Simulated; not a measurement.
# Bands by layer and vacuum level of bilayer GeS2, part 2 of 3

Aim: the bands that angle-resolved photoemission would see on bilayer GeS2, and the vacuum level.

DFT, PBEsol, plane-wave PAW, default files, scalar-relativistic.

So far, gap on the k-mesh (eV): step 3 (relaxation) 1.20.

## Step 4: Bands by layer (continued)

A(k,E), total over k along the path and E. Zero: valence-band maximum.

Ten even steps from '_' (0.06 eV⁻¹) to '@' (5.01 eV⁻¹), each cell a mean:
```
______..--==++##++::..________..::::--==++**%%++==--..______
::----==++++==::--..__________..------::::::::--====++----::
----==++--::::::::::__________--..______________..--++==----
======::::::::----==::______--::______________..::....--====
==--::--::::::..::==++--::----______________::======--::--==
====--::..________..--++**++====--------====--..__..::--====
____________________..::----::::::::::......________________
________________________....________________________________
____________________....::::..::::::::::::::..______________
____________....--==++******==--------------==--____________
______..::----====++++======++++==::..______..::==..________
..::--============--::----::::::::::--::........::====--::..
====----====--------::....::----::----==++++========----====
::--====----====--::::--------==++++++++++++--::::--++++--::
@@%%**++++==::......--##%%##++++++************++==++++**%%@@
******++==--::--==**%%++--====::::..........--==::::--++****
......::----====++==..______::::::::::::......--++++--::....
____......::--==::____________::......::========++==::....__
==========--::..________________..::::......______::========
..........________..::::::::..________________________......
________________::--::::::::----..__________________________
______________----::..........::--..________________________
```
Columns: k along the path (Å⁻¹) from 0 to 3.08; rows upwards: E (eV) from -7.09 to 4.71.

A(k,E), top over k along the path and E. Zero: valence-band maximum.

Ten even steps from '_' (0.02 eV⁻¹) to '@' (1.54 eV⁻¹), each cell a mean:
```
______..--==**%%++::..__________::::::==++**%%**++==..______
::----==++++==::--..____________::----::::::::--====++==--::
------==--::::::::::__________::..______________..--====----
--==--..::::::------::______....______________..::....--==--
----::--::::::..::==++--::::::..........__..--======--::::--
====--::..________..--++++++==++++====++++++==..__..::--====
______________________::----::::::::::::::..________________
________________________..__________________________________
____________________..........______________________________
______________..::--++******--::....________________________
________..::--====++==--::--++==--::____________..__________
..::----------==--::::::::::::----::--::............::::....
==------------::----::......----------==++++++====--::::--==
::--====----====--::::--------==**######%%##++------====::::
@@%%**++++==::......--##%%##****##%%%%%%##%%%%********##@@@@
++++++++--::::::==**##==------::::::::::::::==**::::--++++++
......::::--====++==..______....::::::::......--**++--......
______....::--==::____________....__..::========++==::..____
------------::..________________............______::====----
........__________..::::::::..________________________......
________________::--::::..::::::..__________________________
______________----..............--..________________________
```
Columns: k along the path (Å⁻¹) from 0 to 3.08; rows upwards: E (eV) from -7.09 to 4.71.

A(k,E), middle over k along the path and E. Zero: valence-band maximum.

Values in eV⁻¹, 12 rows by 16 columns, each cell a mean:
```
0.08 0.14 0.30 0.37 0.27 0.07 0.04 0.05 0.17 0.38 0.39 0.38 0.28 0.26 0.14 0.08
0.25 0.34 0.26 0.22 0.19 0.08 0.03 0.07 0.20 0.09 0.06 0.05 0.08 0.22 0.36 0.26
0.50 0.36 0.30 0.20 0.19 0.25 0.18 0.19 0.08 0.08 0.08 0.12 0.28 0.34 0.36 0.50
0.14 0.12 0.06 0.03 0.03 0.08 0.18 0.16 0.14 0.13 0.15 0.13 0.05 0.05 0.10 0.14
0.03 0.03 0.03 0.04 0.06 0.10 0.17 0.18 0.21 0.26 0.35 0.34 0.10 0.04 0.03 0.03
0.04 0.06 0.17 0.29 0.39 0.50 0.48 0.49 0.50 0.41 0.30 0.30 0.51 0.26 0.07 0.04
0.31 0.37 0.43 0.42 0.42 0.36 0.30 0.29 0.21 0.29 0.36 0.35 0.36 0.52 0.44 0.32
0.44 0.44 0.39 0.37 0.29 0.23 0.32 0.24 0.27 0.23 0.20 0.21 0.22 0.32 0.45 0.45
0.73 0.64 0.47 0.32 0.28 0.34 0.26 0.30 0.19 0.19 0.15 0.15 0.18 0.31 0.58 0.73
0.12 0.14 0.19 0.27 0.22 0.06 0.04 0.07 0.23 0.25 0.39 0.44 0.45 0.39 0.17 0.12
0.21 0.21 0.17 0.08 0.06 0.16 0.20 0.18 0.09 0.15 0.09 0.06 0.05 0.06 0.16 0.21
0.02 0.02 0.02 0.07 0.30 0.29 0.27 0.28 0.29 0.06 0.02 0.01 0.01 0.01 0.02 0.02
```
Columns: k along the path (Å⁻¹) from 0 to 3.08; rows upwards: E (eV) from -7.09 to 4.71.

Peaks of A(k,E) at the labelled points: for each region the eleven nearest the zero at most, each over 6 % of that point's highest, and the highest may be left out; weight and spread sum the levels within three half widths or 0.3 eV, so near peaks share levels. Peaks of the spectral function, the first 40 of 64 rows:

```tsv
point	weight on	E (eV)	A (1/eV)	weight near the peak	rms spread of levels (eV)
M	total	-5.37	3.285	2	0
M	total	-3.15	6.155	6	0.2
M	total	-1.89	3.427	2	0
M	total	1.95	3.501	2	0
M	total	2.63	3.572	2	0
M	total	3.65	3.376	2	0
M	top	-5.37	0.849	0.515	0
M	top	-3.19	1.973	1.75	0.181
M	top	-1.89	0.986	0.575	0
M	top	1.95	1.028	0.589	0
M	top	2.63	1.025	0.572	0
M	top	3.65	1.009	0.599	0
M	middle	-5.37	0.479	0.286	0
M	middle	-3.51	1.369	1.281	0.211
M	middle	-1.89	0.625	0.364	0
M	middle	1.95	0.844	0.499	0
M	middle	2.63	0.602	0.329	0
M	middle	3.65	0.344	0.193	0
Γ	total	-6.55	1.73	1	0
Γ	total	-5.77	1.752	1	0
Γ	total	-3.17	5.457	5	0.24
Γ	total	-2.69	2.6	4	0.219
Γ	total	-1.53	2.024	1	0
Γ	total	-0.39	3.933	4	0.242
Γ	total	1.21	2.224	2	0.22
Γ	total	1.93	3.676	3	0.156
Γ	top	-6.55	0.49	0.28	0
Γ	top	-5.77	0.575	0.332	0
Γ	top	-3.17	1.753	1.46	0.225
Γ	top	-2.69	0.754	1.323	0.216
Γ	top	-1.53	0.566	0.286	0
Γ	top	-0.43	1.321	1.05	0.166
Γ	top	1.21	0.679	0.683	0.219
Γ	top	1.67	0.932	1.166	0.312
Γ	top	1.93	0.956	0.862	0.169
Γ	middle	-6.55	0.526	0.314	0
Γ	middle	-5.77	0.378	0.213	0
Γ	middle	-3.31	0.49	0.391	0.141
Γ	middle	-2.67	0.462	0.415	0.226
Γ	middle	-1.53	0.533	0.286	0
```

The DOS has structure finer than the step of the table below, so its rows give means over 1 eV, whole bins alone (the curve runs from -27.0 to 4.79 eV). Peaks (eV: height): total -25.1: 83.4; S 3p -3.7: 5.11, -3.1: 4.70, -1.9: 5.58, -0.5: 4.55; S 3s -13.8: 1.69, -12.4: 7.22; Ge 4p -12.4: 1.93, -3.7: 1.68, 3.7: 1.68, 4.2: 3.06; Ge 4s -14.3: 0.589, -13.8: 0.757, -8.1: 1.09, 2.3: 1.52.

The DOS by E, zero at the valence-band maximum; means over each step; values in states/eV/cell:

```tsv
E (eV)	total	S 3p	S 3s	Ge 4p	Ge 4s	Ge 3d
-26	0.00188	0	0	0	0	0.00188
-25	20.0	0.0188	0.0142	0.00167	1.7e-4	20.0
-24	0	0	0	0	0	0
-23	0	0	0	0	0	0
-22	0	0	0	0	0	0
-21	0	0	0	0	0	0
-20	0	0	0	0	0	0
-19	0	0	0	0	0	0
-18	0	0	0	0	0	0
-17	0	0	0	0	0	0
-16	0	0	0	0	0	0
-15	0.511	0.0291	0.286	0.0215	0.172	9.6e-5
-14	2.02	0.130	1.15	0.184	0.549	0.00178
-13	2.64	0.0826	1.82	0.482	0.234	0.00559
-12	2.83	0.0344	2.20	0.559	0.0169	0.00772
-11	0	0	0	0	0	0
-10	0.0372	0.0141	0	0	0.0228	0
-9	0.734	0.255	0.0950	0.0293	0.348	5.2e-4
-8	1.73	0.611	0.321	0.185	0.590	8.4e-4
-7	1.18	0.439	0.306	0.0614	0.364	5.7e-4
-6	0.360	0.143	0.110	0.0197	0.0847	1.4e-4
-5	2.69	1.66	0.116	0.848	0.0262	0.00122
-4	4.24	2.83	0.264	1.05	0.0389	0.00304
-3	4.61	3.58	0.183	0.762	0.0257	0.00432
-2	3.79	3.49	0.0837	0.137	0.0154	0.00293
-1	3.14	3.02	0.0316	0.0432	0.00362	0.00193
0	1.50	1.46	0.00251	0.0195	3.2e-4	8.2e-4
1	0.227	0.0867	0.0272	0.0302	0.0691	0
2	2.94	1.42	0.150	0.309	0.848	7.3e-4
3	1.93	0.737	0.136	0.528	0.315	5.5e-4
4	4.14	1.25	0.189	1.88	0.0823	0.00120
```

Simulated valence spectra by photon energy, shown to 13 eV, since a deeper line would dwarf them at some energies; the 100 % can be that line's tail at the edge; this run's widths, added to any smearing of the DOS itself: Gaussian 0.1 eV, Lorentzian 0.1 eV plus 0.03 an eV of depth. Intensity against binding energy, zero at the valence-band maximum; values in % of the maximum within 13 eV:

```tsv
binding energy (eV)	150 eV	1486.7 eV	5950 eV	8047.8 eV
-1	1.98	0.785	0.350	0.314
0	29.5	9.96	3.18	2.49
1	65.8	23.2	8.06	6.52
2	89.6	33.3	13.3	11.2
3	94.6	41.7	20.8	18.4
4	64.3	35.6	20.7	18.8
5	41.8	25.3	15.0	13.7
6	10.9	9.04	9.05	9.40
7	19.8	19.6	22.4	23.8
8	27.0	27.8	33.1	35.4
9	12.3	12.4	15.5	16.9
10	4.64	3.76	3.69	3.83
11	6.20	5.81	5.43	5.46
12	35.7	45.2	44.8	44.8
```

Maxima picked by a test of local sharpness, so broad peaks and shoulders can be missing; peaks within 0.45 eV of a curve's cut are left out. Valence peaks, by row, the first 40 of 42 rows:

```tsv
photon energy (eV)	binding energy (eV)	height (% of the maximum within 13 eV)	main shell	its share (%)
150	25.09	2382	Ge 3d	99.98
150	13.64	34.33	S 3s	69.28
150	12.44	75.57	S 3s	86.83
150	8.139	29.38	S 3p	49.19
150	7.139	19.93	S 3p	46.76
150	4.789	46.33	S 3p	82.2
150	3.689	87.34	S 3p	86.72
150	3.039	95.33	S 3p	89.76
150	1.889	100	S 3p	95.59
150	1.089	68.21	S 3p	96.69
150	0.4887	83.53	S 3p	97.87
1487	25.09	725.9	Ge 3d	99.93
1487	13.64	45.21	S 3s	71.16
1487	12.44	100	S 3s	87.66
1487	8.139	30.47	Ge 4s	43.98
1487	7.139	19.79	S 3s	39.83
1487	4.839	27.36	S 3p	46.8
1487	3.739	46.65	S 3p	54.4
1487	3.089	42.99	S 3p	61.97
1487	1.889	37.22	S 3p	83.73
1487	1.089	24.07	S 3p	90.28
1487	0.4887	27.83	S 3p	94.23
5950	25.09	118.8	Ge 3d	99.63
5950	13.69	50.68	S 3s	64.78
5950	12.44	100	S 3s	90.03
5950	8.139	36.52	Ge 4s	64.39
5950	7.139	22.74	Ge 4s	57.04
5950	4.789	16.5	Ge 4p	38.28
5950	3.739	26.36	Ge 4p	33.7
5950	3.139	22.2	S 3p	34.25
5950	1.889	14.82	S 3p	61.98
5950	0.4887	8.957	S 3p	86.14
8048	25.09	77.45	Ge 3d	99.44
8048	13.69	52.65	S 3s	62.58
8048	12.44	100	S 3s	90.34
8048	8.139	39.22	Ge 4s	68.08
8048	7.139	24.21	Ge 4s	60.85
8048	4.789	15.15	Ge 4p	37.41
8048	3.739	23.93	Ge 4p	33.28
8048	3.139	19.86	S 3s	34.33
```

From the valence-band maximum. The planar mean, electrostatic potential by z:

z (Å), planar mean, electrostatic potential (eV) and a bar from the least value:
```
        0       5.67 ##############################
        1       5.67 ##############################
        2       5.67 ##############################
        3       5.67 ##############################
        4       5.67 ##############################
        5       5.66 ##############################
        6       5.53 ##############################
        7       2.17 #####################
        8      -4.48 ####
        9      -6.04 
       10      -3.99 #####
       11      -1.95 ##########
       12       3.30 ########################
       13      -4.39 ####
       14      -5.32 ##
       15      -3.94 #####
       16      -3.23 #######
       17       4.98 ############################
       18       5.64 ##############################
       19       5.66 ##############################
       20       5.67 ##############################
       21       5.67 ##############################
       22       5.67 ##############################
       23       5.67 ##############################
```

The intensity has structure finer than the step of the table below, so its rows give means over 1 eV, whole bins alone (the curve runs from -27.0 to 1.39 eV). Peaks (eV: height): S K-beta -1.8: 99.9; S K-beta, E along x -0.6: 105; S K-beta, E along y -1.4: 106; S K-beta, E along z -3.0: 129; S L2,3 -12.4: 99.6.

Shapes are the site's partial DOS without matrix elements, which overweights lines from ligand s bands. The intensity by emission energy less the core level's binding energy, zero at the valence-band maximum; means over each step; 7 of 10 lines; values in % of the unpolarised maximum:

```tsv
emission energy less the core level's binding energy (eV)	S K-beta	S K-beta, E along x	S K-beta, E along y	S K-beta, E along z	S L2,3	Ge K-beta valence	Ge K-beta valence, E along x
-26	0.235	0.225	0.225	0.254	0.175	0.876	0.853
-25	0.352	0.337	0.336	0.385	0.342	1.01	0.979
-24	0.234	0.227	0.227	0.248	0.173	1.13	1.10
-23	0.194	0.190	0.189	0.203	0.154	1.29	1.25
-22	0.201	0.197	0.196	0.209	0.179	1.51	1.47
-21	0.222	0.216	0.216	0.232	0.223	1.82	1.77
-20	0.252	0.245	0.244	0.268	0.292	2.26	2.19
-19	0.295	0.284	0.283	0.319	0.402	2.90	2.82
-18	0.358	0.339	0.338	0.398	0.596	3.91	3.82
-17	0.463	0.424	0.422	0.543	1.00	5.68	5.61
-16	0.706	0.593	0.590	0.935	2.29	9.20	9.26
-15	1.63	1.16	1.16	2.58	12.5	16.8	17.2
-14	3.08	2.41	2.41	4.42	34.3	30.4	29.7
-13	2.90	2.51	2.46	3.72	62.3	46.5	41.9
-12	2.05	1.79	1.75	2.62	57.3	43.7	38.5
-11	1.82	1.91	1.88	1.68	6.00	25.3	22.2
-10	3.41	4.11	4.02	2.08	2.26	17.7	14.7
-9	9.53	12.3	11.9	4.41	4.76	19.5	14.5
-8	15.5	18.5	18.0	9.94	10.1	24.7	18.1
-7	14.5	13.4	13.0	17.0	9.23	29.5	25.2
-6	17.8	16.9	16.3	20.3	4.68	46.8	43.4
-5	44.0	41.6	44.5	45.9	4.46	79.7	80.0
-4	74.4	61.9	70.0	91.4	8.31	98.1	110
-3	94.9	83.4	77.6	124	6.29	83.2	97.4
-2	96.4	94.0	91.6	103	3.12	48.6	59.4
-1	85.1	101	103	51.3	1.35	25.7	32.1
0	44.9	63.0	57.2	14.4	0.271	14.4	17.5
```

Sums over each group's atoms; left-over states aren't shared out by site. Site centres, by row:

```tsv
group	element	shell	occupied states	centre of occupied part (eV)	centre up to the window's top (eV)
layer 1	S	3s	1.744	-11.41	-10.31
layer 1	S	3p	4.456	-3.046	-1.93
layer 2	Ge	4s	1.246	-10.06	-5.745
layer 2	Ge	4p	2.2	-6.646	-2.1
layer 2	Ge	3d	9.997	-25.07	-25.06
layer 3	S	3s	1.75	-11.42	-10.35
layer 3	S	3p	4.444	-3.191	-2.093
other layers	S	3s	3.494	-11.41	-10.33
other layers	S	3p	8.901	-3.119	-2.011
other layers	Ge	4s	1.246	-10.06	-5.745
other layers	Ge	4p	2.2	-6.646	-2.1
other layers	Ge	3d	9.997	-25.07	-25.06
```

Window up to 4.8 eV. Shell moments, by row:

```tsv
element	shell	occupied states an atom	centre of occupied part (eV)	rms width of occupied part (eV)	centre up to the window's top (eV)	rms width up to the window's top (eV)
S	3s	1.747	-11.41	3.297	-10.33	4.976
S	3p	4.45	-3.119	2.49	-2.011	3.311
Ge	4s	1.246	-10.06	3.283	-5.745	6.496
Ge	4p	2.2	-6.646	4.101	-2.1	6.059
Ge	3d	9.997	-25.07	0.7172	-25.06	0.7924
```

Shapes are the site's partial DOS without matrix elements, which overweights lines from ligand s bands. Emission peaks, by row:

```tsv
line	energy (eV)	height (%)
S K-beta	-8.089	16.31
S K-beta	-2.889	97.65
S K-beta	-1.839	100
S K-beta, E along x	-8.189	20.04
S K-beta, E along x	-2.739	88.3
S K-beta, E along x	-1.739	99.14
S K-beta, E along x	-0.6387	105.5
S K-beta, E along y	-8.189	19.5
S K-beta, E along y	-3.589	80.87
S K-beta, E along y	-1.389	106.1
S K-beta, E along z	-6.589	19.52
S K-beta, E along z	-2.989	129.2
S L2,3	-12.44	100
S L2,3	-8.139	11.49
S L2,3	-6.989	10.04
S L2,3	-3.889	8.967
Ge K-beta valence	-12.59	50.83
Ge K-beta valence	-3.889	100
Ge K-beta valence, E along x	-12.59	44.83
Ge K-beta valence, E along x	-3.739	114.6
Ge K-beta valence, E along y	-12.49	45.86
Ge K-beta valence, E along y	-3.689	118.3
Ge K-beta valence, E along z	-12.59	61.9
Ge K-beta valence, E along z	-7.889	38.49
Ge K-beta valence, E along z	-4.889	80.81
Ge L3-N1	-13.89	75.98
Ge L3-N1	-8.189	100
```

The spectra weight each projected shell by its atomic cross section (Dirac–Hartree–Slater) and angular factor, for linear light with the analyser at 54.7° from the polarisation. Broadening, on top of any smearing of the DOS itself: a Gaussian of 0.1 eV and a Lorentzian of 0.1 eV plus 0.03 times the binding energy (full widths), Fermi edge at 20 K. Each atom is damped by exp[−depth/(λ cos θ)], θ = 60° from the normal, λ from the universal curve. Curves are cut 10 eV under the photon energy, above any shell that the free atom's threshold puts out of reach, or at the lower edge of the window: 27 eV at 150 eV, 27 eV at 1486.7 eV, 27 eV at 5950 eV and 27 eV at 8047.8 eV. Dipole terms alone, which is rough above 3 keV; no background, satellites or final-state effects.

How the area divides among the shells (%):

```tsv
shell	150 eV	1486.7 eV	5950 eV	8047.8 eV
S 3s	3.6	13.2	37.4	42.3
S 3p	9.8	8.7	7.1	6.1
Ge 4s	0.5	3.5	17.1	21.9
Ge 4p	0.4	3.0	6.2	6.2
Ge 3d	85.8	71.5	32.2	23.6
```

Cross sections used, in Mb an electron:

```tsv
shell	150 eV	1486.7 eV	5950 eV	8047.8 eV
S 3s	0.067	9.8e-4	3.4e-5	1.5e-5
S 3p	0.071	2.5e-4	2.5e-6	8.4e-7
Ge 4s	0.028	7.4e-4	4.3e-5	2.2e-5
Ge 4p	0.012	3.6e-4	8.9e-6	3.5e-6
Ge 3d	0.63	0.0019	1.0e-5	3.0e-6
```

Regions along c: top from 13.9 to 20.0 Å, middle from 10.7 to 12.8 Å. The middle region lies between layers and holds no atom.

States with weight above 0.08 nearest the zero at M of the zone, within the window kept, -7.2 to 4.7 eV (levels that the program groups as degenerate share a row):

```tsv
E (eV)	weight, total	weight, top	weight, middle
-5.36	2.00	0.52	0.29
-3.52	2.00	0.46	0.73
-3.21	2.00	0.79	0.23
-3.03	2.00	0.51	0.32
-1.88	2.00	0.57	0.36
1.94	2.00	0.59	0.50
2.64	2.00	0.57	0.33
3.65	2.00	0.60	0.19
```

States with weight above 0.08 nearest the zero at Γ of the zone, within the window kept, -7.2 to 4.7 eV (levels that the program groups as degenerate share a row):

```tsv
E (eV)	weight, total	weight, top	weight, middle
-2.65	1.00	0.29	0.22
-1.54	1.00	0.29	0.29
-0.83	1.00	0.11	0.32
-0.50	1.00	0.42	0.07
-0.35	1.00	0.41	0.06
-0.17	1.00	0.11	0.24
1.20	1.00	0.30	0.08
1.64	1.00	0.38	0.10
1.91	1.00	0.17	0.13
2.00	1.00	0.31	0.06
```

States with weight above 0.08 nearest the zero at X of the zone, within the window kept, -7.2 to 4.7 eV (levels that the program groups as degenerate share a row):

```tsv
E (eV)	weight, total	weight, top	weight, middle
-4.72	2.00	0.63	0.56
-3.14	2.00	0.74	0.23
-2.64	2.00	0.97	0.00
-1.95	2.00	0.60	0.46
-0.11	2.00	0.05	0.68
1.69	2.00	0.84	0.21
4.36	2.00	0.62	0.43
```

The largest force component on a free atom is 0.053 eV/Å, a little over the usual target of 0.03 eV/Å.

The run (SCF, states at listed k-points, fields at the nuclei and DOS, PBEsol, GeS2, 6 atoms, k-mesh 8×8×1, cutoff 420 eV) took 15 s on 2 threads of Arm Neoverse V2, shared host.

(Continued in part 3 of 3.)

[Logs are printed without paths, hosts, clocks, repeated set-up lines and the standing remarks that a program may print on its own settings, such as how far it seeks lower states.]

[Hosts, paths, dates, database ids (printed as entryN), source tags and the programs' standing remarks are cut or masked in the printed files.]

[Maps of the electrostatic potential energy from the program leave out the sawtooth potential of an applied field or a dipole correction, so their vacuum need not be flat; work functions include it.]
